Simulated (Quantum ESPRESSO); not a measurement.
# TiAu: parallel and opposed starts, part 2 of 3

Aim: find out which collinear order of TiAu costs least.

Quantum ESPRESSO 7.5; PBE; plane waves with GBRV 1.5 PBE potentials, no spin-orbit coupling.

So far, largest spin moment in the atom's sphere (μB): step 2 (run 1 (ferro ++)) 0.712.

### 3. Start 2: antiferro +−

pw.in

```
&CONTROL
  calculation = 'scf'
  prefix = 'pwscf'
  outdir = './tmp'
  pseudo_dir = './pseudo'
  disk_io = 'nowf'
/
&SYSTEM
  ibrav = 0
  nat = 4
  ntyp = 3
  ecutwfc = 40
  ecutrho = 280
  nbnd = 32
  occupations = 'smearing'
  smearing = 'fd'
  degauss = 0.00734986
  nspin = 2
  starting_magnetization(1) = 0.0833
  starting_magnetization(2) = -0.0833
  starting_magnetization(3) = 0
/
&ELECTRONS
  conv_thr = 8d-09
  electron_maxstep = 150
  mixing_beta = 0.3
/
ATOMIC_SPECIES
Ti1    47.8670 ti_pbe_v1.4.uspp.F.UPF
Ti2    47.8670 ti_pbe_v1.4.uspp.F.UPF
Au    196.9666 au_pbe_v1.uspp.F.UPF
CELL_PARAMETERS bohr
   8.7212209349    0.0000000000    0.0000000000
   0.0000000000    5.5845080610    0.0000000000
   0.0000000000    0.0000000000    9.3494445680
ATOMIC_POSITIONS crystal
Ti1     0.2500000000    0.0000000000    0.8201905100
Ti2     0.7500000000    0.0000000000    0.1798094900
Au      0.2500000000    0.5000000000    0.3241104800
Au      0.7500000000    0.5000000000    0.6758895200
K_POINTS automatic
6 10 6 0 0 0
```

On the command line:

```sh
OMP_NUM_THREADS=1 mpirun -n 4 pw.x -nk 4 -in pw.in > pw.out
```

Log:

```text
[banner, memory and clock lines left out]
Program PWSCF v.7.5 starts

     Message from routine setup:
     using ibrav=0 with symmetry is DISCOURAGED, use correct ibrav instead

     bravais-lattice index     =            0
     lattice parameter (alat)  =       8.7212  a.u.
     unit-cell volume          =     455.3528 (a.u.)^3
     number of atoms/cell      =            4
     number of atomic types    =            3
     number of electrons       =        46.00
     number of Kohn-Sham states=           32
     kinetic-energy cutoff     =      40.0000  Ry
     charge density cutoff     =     280.0000  Ry
     scf convergence threshold =      8.0E-09
     mixing beta               =       0.3000
     number of iterations used =            8  plain     mixing
     Exchange-correlation= SLA  PW   PBE  PBE
                           (   1   4   3   4   0   0   0)

     celldm(1)=   8.721221  celldm(2)=   0.000000  celldm(3)=   0.000000
     celldm(4)=   0.000000  celldm(5)=   0.000000  celldm(6)=   0.000000

     crystal axes: (cart. coord. in units of alat)
               a(1) = (   1.000000   0.000000   0.000000 )
               a(2) = (   0.000000   0.640336   0.000000 )
               a(3) = (   0.000000   0.000000   1.072034 )

     reciprocal axes: (cart. coord. in units 2 pi/alat)
               b(1) = (  1.000000  0.000000  0.000000 )
               b(2) = (  0.000000  1.561681  0.000000 )
               b(3) = (  0.000000  0.000000  0.932806 )

     PseudoPot. # 1 for Ti read from file:
     ti_pbe_v1.4.uspp.F.UPF
     Pseudo is Ultrasoft + core correction, Zval = 12.0

     PseudoPot. # 2 for Ti read from file:
     ti_pbe_v1.4.uspp.F.UPF
     Pseudo is Ultrasoft + core correction, Zval = 12.0

     PseudoPot. # 3 for Au read from file:
     au_pbe_v1.uspp.F.UPF
     Pseudo is Ultrasoft + core correction, Zval = 11.0

     atomic species   valence    mass     pseudopotential
     Ti1              12.00    47.86700     Ti( 1.00)
     Ti2              12.00    47.86700     Ti( 1.00)
     Au               11.00   196.96660     Au( 1.00)

     Starting magnetic structure
     atomic species   magnetization
     Ti1             0.083
     Ti2            -0.083
     Au              0.000

      4 Sym. Ops. (no inversion) found ( 2 have fractional translation)

   Cartesian axes

     site n.     atom                  positions (alat units)
         1        Ti1    tau(   1) = (   0.2500000   0.0000000   0.8792720  )
         2        Ti2    tau(   2) = (   0.7500000   0.0000000   0.1927619  )
         3        Au     tau(   3) = (   0.2500000   0.3201678   0.3474574  )
         4        Au     tau(   4) = (   0.7500000   0.3201678   0.7245765  )

     number of k points=    96  Fermi-Dirac smearing, width (Ry)=  0.0073
                       cart. coord. in units 2pi/alat
        k(    1) = (   0.0000000   0.0000000   0.0000000), wk =   0.0027778
        k(    2) = (   0.0000000   0.0000000   0.1554677), wk =   0.0055556
        k(    3) = (   0.0000000   0.0000000   0.3109354), wk =   0.0055556
        k(    4) = (   0.0000000   0.0000000  -0.4664032), wk =   0.0027778
        k(    5) = (   0.0000000   0.1561681   0.0000000), wk =   0.0055556
        [... 91 further k-points ...]

     Dense  grid:    35975 G-vectors     FFT dimensions: (  48,  30,  50)

     Smooth grid:    15553 G-vectors     FFT dimensions: (  36,  24,  40)

     Check: negative core charge=   -0.000003
     Generating pointlists ...
     new r_m :   0.2531 (alat units)  2.2072 (a.u.) for type    1
     new r_m :   0.2531 (alat units)  2.2072 (a.u.) for type    2
     new r_m :   0.2531 (alat units)  2.2072 (a.u.) for type    3

     Initial potential from superposition of free atoms

     starting charge      43.9997, renormalised to      46.0000

     negative rho (up, down):  1.502E-03 1.502E-03
     Starting wfcs are   38 randomized atomic wfcs

     Self-consistent Calculation

     iteration #  1     ecut=    40.00 Ry     beta= 0.30
     Davidson diagonalization with overlap
     ethr =  1.00E-02,  avg # of iterations =  2.8

     negative rho (up, down):  1.017E-03 1.017E-03

     total energy              =    -462.26175161 Ry
     estimated scf accuracy    <      16.44217015 Ry

     total magnetization       =     0.00 Bohr mag/cell
     absolute magnetization    =     1.48 Bohr mag/cell

     iteration #  2     ecut=    40.00 Ry     beta= 0.30
     Davidson diagonalization with overlap
     ethr =  1.00E-02,  avg # of iterations =  3.8

     negative rho (up, down):  1.169E-03 1.169E-03

     total energy              =    -468.54420068 Ry
     estimated scf accuracy    <       9.27102428 Ry

     total magnetization       =    -0.00 Bohr mag/cell
     absolute magnetization    =     0.15 Bohr mag/cell

     [... further iterations left out ...]

     iteration # 27     ecut=    40.00 Ry     beta= 0.30
     Davidson diagonalization with overlap
     ethr =  7.00E-11,  avg # of iterations =  2.4

     negative rho (up, down):  1.122E-03 1.121E-03

     total energy              =    -468.59385932 Ry
     estimated scf accuracy    <       0.00000001 Ry

     total magnetization       =    -0.00 Bohr mag/cell
     absolute magnetization    =     0.00 Bohr mag/cell

     iteration # 28     ecut=    40.00 Ry     beta= 0.30
     Davidson diagonalization with overlap
     ethr =  2.89E-11,  avg # of iterations =  2.6

     negative rho (up, down):  1.122E-03 1.121E-03

     Magnetic moment per site  (integrated on atomic sphere of radius R)
     atom   1 (R=0.253)  charge= 10.3525  magn= -0.0006
     atom   2 (R=0.253)  charge= 10.3525  magn= -0.0003
     atom   3 (R=0.253)  charge=  9.3130  magn= -0.0000
     atom   4 (R=0.253)  charge=  9.3130  magn= -0.0000

     End of self-consistent calculation

     Number of k-points >= 100: set verbosity='high' to print the bands.

     the Fermi energy is    15.1506 ev

!    total energy              =    -468.59385938 Ry
     estimated scf accuracy    <          5.0E-09 Ry
     smearing contrib. (-TS)   =      -0.01376842 Ry
     internal energy E=F+TS    =    -468.58009096 Ry

     The total energy is F=E-TS. E is the sum of the following terms:
     one-electron contribution =     -56.77975656 Ry
     hartree contribution      =      64.23009076 Ry
     xc contribution           =    -160.51097631 Ry
     ewald contribution        =    -315.51944886 Ry

     total magnetization       =    -0.00 Bohr mag/cell
     absolute magnetization    =     0.00 Bohr mag/cell

     convergence has been achieved in  28 iterations
```

Elapsed: 2.3 min, on 4 MPI ranks of Arm Neoverse V2, shared host; peak memory 0.75 GiB; 9.1 min of CPU time.

Spin moment in the atom's sphere by atom:

```tsv
atom	spin moment in the atom's sphere (μB)
Ti1	-0.0006
Ti2	-0.0003
Au3	0.0000
Au4	0.0000
```

Numbers from this step:

```yaml
smearing_term_ts: 0.1873 eV
magnetization: 0 μB
absolute_magnetization: 0 μB
final_state: non-magnetic
```

Valence density in the bc plane at fractional x = 0.250, with atoms of Ti and Au within 0.2 Å of it. It is the smooth field of the valence electrons, not physical close to the nuclei.

Ten even steps from '_' (0.2 e/Å³) to '@' (9.1 e/Å³):
```
....________________________..
**++--..________________..--++
@@@@**::________________::**@@
__##@@--..____________..--@@##
__##@@--..____________..--@@##
@@@@**::________________::**@@
**++::..________________..::++
....________________________..
______________________________
______________________________
______________________________
______________________________
____________........__________
__________..::::::::..________
________..::--------::..______
________..::--====--::..______
______..::--==++++==--::..____
________..::--====--::..______
________..::::----::::..______
__________..::::::::..________
____________........__________
______________________________
______________________________
______________________________
______________________________
```
Columns run along b (3.0 Å), rows up along c (4.9 Å). Atoms in or near the plane, at fractional coordinates: Ti at (0.00, 0.82), Au at (0.50, 0.32).

### 4. Run 3, typed as antiferro q=(1/2,0,0) +−+−

This order needs a doubled cell of 8 atoms. The wavevector q is in fractions of the reciprocal vectors of the crystal's primitive cell, as the cells of these inputs are built from it; moments change sign between cells as cos(2π q·R).

pw.in

```
&CONTROL
  calculation = 'scf'
  prefix = 'pwscf'
  outdir = './tmp'
  pseudo_dir = './pseudo'
  disk_io = 'nowf'
/
&SYSTEM
  ibrav = 0
  nat = 8
  ntyp = 3
  ecutwfc = 40
  ecutrho = 280
  nbnd = 59
  occupations = 'smearing'
  smearing = 'fd'
  degauss = 0.00734986
  nspin = 2
  starting_magnetization(1) = 0.0833
  starting_magnetization(2) = -0.0833
  starting_magnetization(3) = 0
/
&ELECTRONS
  conv_thr = 1.6d-08
  electron_maxstep = 150
  mixing_beta = 0.3
/
ATOMIC_SPECIES
Ti1    47.8670 ti_pbe_v1.4.uspp.F.UPF
Ti2    47.8670 ti_pbe_v1.4.uspp.F.UPF
Au    196.9666 au_pbe_v1.uspp.F.UPF
CELL_PARAMETERS bohr
  17.4424418698    0.0000000000    0.0000000000
   0.0000000000    5.5845080610    0.0000000000
   0.0000000000    0.0000000000    9.3494445680
ATOMIC_POSITIONS crystal
Ti1     0.1250000000    0.0000000000    0.8201905100
Ti2     0.6250000000    0.0000000000    0.8201905100
Ti1     0.3750000000    0.0000000000    0.1798094900
Ti2     0.8750000000    0.0000000000    0.1798094900
Au      0.1250000000    0.5000000000    0.3241104800
Au      0.6250000000    0.5000000000    0.3241104800
Au      0.3750000000    0.5000000000    0.6758895200
Au      0.8750000000    0.5000000000    0.6758895200
K_POINTS automatic
3 10 6 0 0 0
```

Log:

```text
     [... lines left out ...]
Program PWSCF v.7.5 starts
     [... lines left out ...]
     number of atoms/cell      =            8
     [... lines left out ...]
     number of electrons       =        92.00
     number of Kohn-Sham states=           59
     kinetic-energy cutoff     =      40.0000  Ry
     charge density cutoff     =     280.0000  Ry
     scf convergence threshold =      1.6E-08
     [... lines left out ...]
      4 Sym. Ops., with inversion, found ( 2 have fractional translation)
     [... lines left out ...]
     number of k points=    60  Fermi-Dirac smearing, width (Ry)=  0.0073
     [... lines left out ...]
     iteration # 24     ecut=    40.00 Ry     beta= 0.30
     [... lines left out ...]
     Magnetic moment per site  (integrated on atomic sphere of radius R)
     atom   1 (R=0.127)  charge= 10.3543  magn=  0.5637
     atom   2 (R=0.127)  charge= 10.3543  magn= -0.5602
     atom   3 (R=0.127)  charge= 10.3543  magn=  0.5637
     atom   4 (R=0.127)  charge= 10.3543  magn= -0.5602
     atom   5 (R=0.127)  charge=  9.3149  magn=  0.0123
     atom   6 (R=0.127)  charge=  9.3149  magn= -0.0121
     atom   7 (R=0.127)  charge=  9.3149  magn=  0.0123
     atom   8 (R=0.127)  charge=  9.3149  magn= -0.0121
     [... lines left out ...]
     the Fermi energy is    15.1518 ev
!    total energy              =    -937.19059035 Ry
     estimated scf accuracy    <          7.3E-09 Ry
     smearing contrib. (-TS)   =      -0.02287336 Ry
     [... lines left out ...]
     total magnetization       =     0.01 Bohr mag/cell
     absolute magnetization    =     2.86 Bohr mag/cell
     convergence has been achieved in  24 iterations
```

Elapsed: 7 min, on 4 MPI ranks; peak memory 1.2 GiB; 28 min of CPU time.

Spin moment in the atom's sphere by atom:

```tsv
atom	spin moment in the atom's sphere (μB)
Ti1	0.564
Ti2	-0.560
Ti3	0.564
Ti4	-0.560
Au5	0.012
Au6	-0.012
Au7	0.012
Au8	-0.012
```

This step gave:

- smearing term TS: 0.3112 eV
- magnetization: 0.009 μB
- absolute magnetization: 2.864 μB
- final state: antiferromagnetic

### 5. Start 4: antiferro q=(0,0,1/2) +−−+

This order needs a doubled cell of 8 atoms.

pw.in

```
&CONTROL
  calculation = 'scf'
  prefix = 'pwscf'
  outdir = './tmp'
  pseudo_dir = './pseudo'
  disk_io = 'nowf'
/
&SYSTEM
  ibrav = 0
  nat = 8
  ntyp = 3
  ecutwfc = 40
  ecutrho = 280
  nbnd = 59
  occupations = 'smearing'
  smearing = 'fd'
  degauss = 0.00734986
  nspin = 2
  starting_magnetization(1) = 0.0833
  starting_magnetization(2) = -0.0833
  starting_magnetization(3) = 0
/
&ELECTRONS
  conv_thr = 1.6d-08
  electron_maxstep = 150
  mixing_beta = 0.3
/
ATOMIC_SPECIES
Ti1    47.8670 ti_pbe_v1.4.uspp.F.UPF
Ti2    47.8670 ti_pbe_v1.4.uspp.F.UPF
Au    196.9666 au_pbe_v1.uspp.F.UPF
CELL_PARAMETERS bohr
   8.7212209349    0.0000000000    0.0000000000
   0.0000000000    5.5845080610    0.0000000000
   0.0000000000    0.0000000000   18.6988891361
ATOMIC_POSITIONS crystal
Ti1     0.2500000000    0.0000000000    0.4100952550
Ti2     0.2500000000    0.0000000000    0.9100952550
Ti2     0.7500000000    0.0000000000    0.0899047450
Ti1     0.7500000000    0.0000000000    0.5899047450
Au      0.2500000000    0.5000000000    0.1620552400
Au      0.2500000000    0.5000000000    0.6620552400
Au      0.7500000000    0.5000000000    0.3379447600
Au      0.7500000000    0.5000000000    0.8379447600
K_POINTS automatic
6 10 3 0 0 0
```

Log:

```text
     [... lines left out ...]
Program PWSCF v.7.5 starts
     [... lines left out ...]
     number of atoms/cell      =            8
     [... lines left out ...]
     number of electrons       =        92.00
     number of Kohn-Sham states=           59
     kinetic-energy cutoff     =      40.0000  Ry
     charge density cutoff     =     280.0000  Ry
     scf convergence threshold =      1.6E-08
     [... lines left out ...]
      8 Sym. Ops., with inversion, found ( 4 have fractional translation)
     [... lines left out ...]
     number of k points=    48  Fermi-Dirac smearing, width (Ry)=  0.0073
     [... lines left out ...]
     iteration # 21     ecut=    40.00 Ry     beta= 0.30
     [... lines left out ...]
     Magnetic moment per site  (integrated on atomic sphere of radius R)
     atom   1 (R=0.253)  charge= 10.3546  magn=  0.7800
     atom   2 (R=0.253)  charge= 10.3546  magn= -0.7799
     atom   3 (R=0.253)  charge= 10.3546  magn= -0.7799
     atom   4 (R=0.253)  charge= 10.3546  magn=  0.7800
     atom   5 (R=0.253)  charge=  9.3161  magn= -0.0278
     atom   6 (R=0.253)  charge=  9.3161  magn=  0.0278
     atom   7 (R=0.253)  charge=  9.3161  magn=  0.0278
     atom   8 (R=0.253)  charge=  9.3161  magn= -0.0278
     [... lines left out ...]
     the Fermi energy is    15.1508 ev
!    total energy              =    -937.19972469 Ry
     estimated scf accuracy    <          5.4E-09 Ry
     smearing contrib. (-TS)   =      -0.01703758 Ry
     [... lines left out ...]
     total magnetization       =     0.00 Bohr mag/cell
     absolute magnetization    =     4.04 Bohr mag/cell
     convergence has been achieved in  21 iterations
```

The job ended after 4.4 min (4 MPI ranks; peak memory 1.1 GiB; 18 min of CPU time).

This step gave:

| Quantity | Value |
| --- | --- |
| smearing term TS | 0.2318 eV |
| magnetization | 0 μB |
| absolute magnetization | 4.036 μB |
| final state | antiferromagnetic |
| largest moment | 0.7800 μB |

### 6. Run 5, typed as no spin polarisation

pw.in

```
&CONTROL
  calculation = 'scf'
  prefix = 'pwscf'
  outdir = './tmp'
  pseudo_dir = './pseudo'
  disk_io = 'nowf'
/
&SYSTEM
  ibrav = 0
  nat = 4
  ntyp = 2
  ecutwfc = 40
  ecutrho = 280
  nbnd = 32
  occupations = 'smearing'
  smearing = 'fd'
  degauss = 0.00734986
/
&ELECTRONS
  conv_thr = 8d-09
  electron_maxstep = 150
  mixing_beta = 0.3
/
ATOMIC_SPECIES
Ti     47.8670 ti_pbe_v1.4.uspp.F.UPF
Au    196.9666 au_pbe_v1.uspp.F.UPF
CELL_PARAMETERS bohr
   8.7212209349    0.0000000000    0.0000000000
   0.0000000000    5.5845080610    0.0000000000
   0.0000000000    0.0000000000    9.3494445680
ATOMIC_POSITIONS crystal
Ti      0.2500000000    0.0000000000    0.8201905100
Ti      0.7500000000    0.0000000000    0.1798094900
Au      0.2500000000    0.5000000000    0.3241104800
Au      0.7500000000    0.5000000000    0.6758895200
K_POINTS automatic
6 10 6 0 0 0
```

Log:

```text
     [... lines left out ...]
Program PWSCF v.7.5 starts
     [... lines left out ...]
     number of atoms/cell      =            4
     [... lines left out ...]
     number of electrons       =        46.00
     number of Kohn-Sham states=           32
     kinetic-energy cutoff     =      40.0000  Ry
     charge density cutoff     =     280.0000  Ry
     scf convergence threshold =      8.0E-09
     [... lines left out ...]
      8 Sym. Ops., with inversion, found ( 4 have fractional translation)
     [... lines left out ...]
     number of k points=    96  Fermi-Dirac smearing, width (Ry)=  0.0073
     [... lines left out ...]
     iteration # 16     ecut=    40.00 Ry     beta= 0.30
     [... lines left out ...]
     the Fermi energy is    15.1506 ev
!    total energy              =    -468.59386751 Ry
     estimated scf accuracy    <          6.2E-09 Ry
     smearing contrib. (-TS)   =      -0.01376815 Ry
     [... lines left out ...]
     convergence has been achieved in  16 iterations
```

The job ended after 39 s (4 MPI ranks; peak memory 0.46 GiB).

Numbers from this step:

```
smearing term TS : 0.1873 eV
final state      : non-magnetic (no spin polarisation)
```

### 7. Ranking

An order is kept where moments of 0.15 μB or more survive with the typed signs; meshes match where a doubled cell samples the same k points as the first cell.

Orders:

```tsv
start	final state	typed order kept	energy over the lowest (meV a seeded atom)	largest site moment (μB)	net moment (μB a cell of the first run)	mesh matched	CPU time (s)
ferro ++	ferromagnetic	yes	6.939	0.7118	1.799	yes	387.3
antiferro +-	non-magnetic	no	40.84	6.11e-4	0.001132	yes	547.1
antiferro q=(1/2,0,0) +-+-	antiferromagnetic	yes	31.07	0.5637	0.00446	yes	1676
antiferro q=(0,0,1/2) +--+	antiferromagnetic	yes	0	0.78	0	yes	1065
no spin polarisation	non-magnetic	-	40.78	0	0	yes	155.2
```

(Continued in part 3 of 3.)

[Logs and program files are shortened in this print: banners, set-up blocks, solver, clock and traceback lines can be left out without a mark of their own.]

[Logs are printed without paths, hosts, clocks, repeated set-up lines and the standing remarks that a program may print on its own settings, such as how far it seeks lower states.]

[Hosts, paths, dates, database ids (printed as entryN), source tags and the programs' standing remarks are cut or masked in the printed files.]

[Where a cell is said to come from a database of computed structures, the database is the Materials Project.]
